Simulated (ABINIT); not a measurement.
Planning a run of ABINIT 10.8.3.22 (patched build) on InP (F-43m). The input:

```
acell 3*1.0 Angstrom
rprim 
  -0.000000000000 2.930500000000 2.930500000000
  2.930500000000 -0.000000000000 2.930500000000
  2.930500000000 2.930500000000 -0.000000000000
ntypat 2
znucl 49 15
natom 2
typat 1 2
xred 
  0.000000000000 0.000000000000 0.000000000000
  0.250000000000 0.250000000000 0.250000000000
pp_dirpath "pseudos"
pseudos "In.upf, P.upf"
ecut 31
ngkpt 4 4 4
nshiftk 1
shiftk 0 0 0
kptopt 1
chksymbreak 0
istwfk *1
occopt 1
irdwfk 1
optdriver 3
nband 47
ecuteps 4.5
inclvkb 2
awtr 1
symchi 1
gwcalctyp 1
nfreqre 0
nfreqim 16
indata_prefix "in"
outdata_prefix "out"
tmpdata_prefix "tmp"
```

The database entry behind the starting cell differs from later determinations by our own check (0.1 to 0.3 % short, probably kX units), so it need not match the best structure at ambient conditions.

```sh
abinit run.abi > log
```

Estimate wall time and host memory on 1 MPI rank of Arm Neoverse V1, shared host.

It took 61 s; on shared hardware allow 30 s to 2 min. Peak host memory was 0.2 GiB.

[Paths, hosts, dates, memory and timing lines, banners, echoed tables and standing remarks are left out of the program output.]

[Logs are printed without paths, hosts, clocks, repeated set-up lines and the standing remarks that a program may print on its own settings, such as how far it seeks lower states.]

[Runs of the session that timed out or met a known fault of the program may be left out.]

[Hosts, paths, dates, database ids (printed as entryN), source tags and the programs' standing remarks are cut or masked in the printed files.]

[G0W0 gaps are taken among the corrected bands and points alone; a level outside them can change the order at an edge.]

[Where the unnamed code stands beside ABINIT at settings called matched, ABINIT's density can come from a denser mesh and the files from another edition; pairs whose starting gaps differed by over 0.03 eV were left out, so agreement reads better than it is.]
